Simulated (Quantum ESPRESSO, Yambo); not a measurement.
Two runs on CdSe (F-43m).

```xyz
2
Lattice="0.0000 3.0703 3.0703 3.0703 0.0000 3.0703 3.0703 3.0703 0.0000" Properties=species:S:1:pos:R:3 pbc="T T T"
Cd    0.0000    0.0000    0.0000
Se    4.6054    4.6054    4.6054
```

The cell and positions are those that the Materials Project relaxed with its own functionals (PBE, PBE+U or r2SCAN), kept fixed.

The first (Yambo, G0W0 on PBE, norm-conserving files, 4×4×4 mesh, 169 bands, screening to 142.9 eV, Godby-Needs plasmon pole) moved the gap on the mesh from 0.55 eV to 1.71 eV.

What gap does the second give (Yambo, one-shot COHSEX on PBE, norm-conserving files, 4×4×4 mesh, 169 bands, screening to 142.9 eV, static)?

2.01 eV, that is +0.30 eV from the first. The static limit lacks the factor Z and usually overshoots.

In the one-shot COHSEX run levels were corrected at 1 k point alone, so a gap called «on the mesh» is the least over those, and an edge elsewhere would be missed.

The 4×4×4 mesh is coarse for this cell, which bears on the long-range parts of exchange and screening.

Measured cost of this study's runs, whether or not they are used above (PBE, CdSe, 2 atoms, cutoff 94 Ry), all on 4 MPI ranks of Arm Neoverse N1, shared host:

| program | run | k-mesh | bands | wall time |
| --- | --- | --- | --- | --- |
| Quantum ESPRESSO's pw.x | SCF | 6×6×6 | – | 28 s |
| Quantum ESPRESSO's pw.x | states at fixed density | 4×4×4 | 389 | 2.2 min |

Each time is that of one step. Some steps read the files of earlier runs, which need not all be listed here.

[Paths, hosts, dates, memory and timing lines, banners, echoed tables and standing remarks are left out of the program output.]

[Logs are printed without paths, hosts, clocks, repeated set-up lines and the standing remarks that a program may print on its own settings, such as how far it seeks lower states.]

[Runs of the session that timed out or met a known fault of the program may be left out.]

[Hosts, paths, dates, database ids (printed as entryN), source tags and the programs' standing remarks are cut or masked in the printed files.]

[This study's Quantum ESPRESSO runs used version 7.5.]
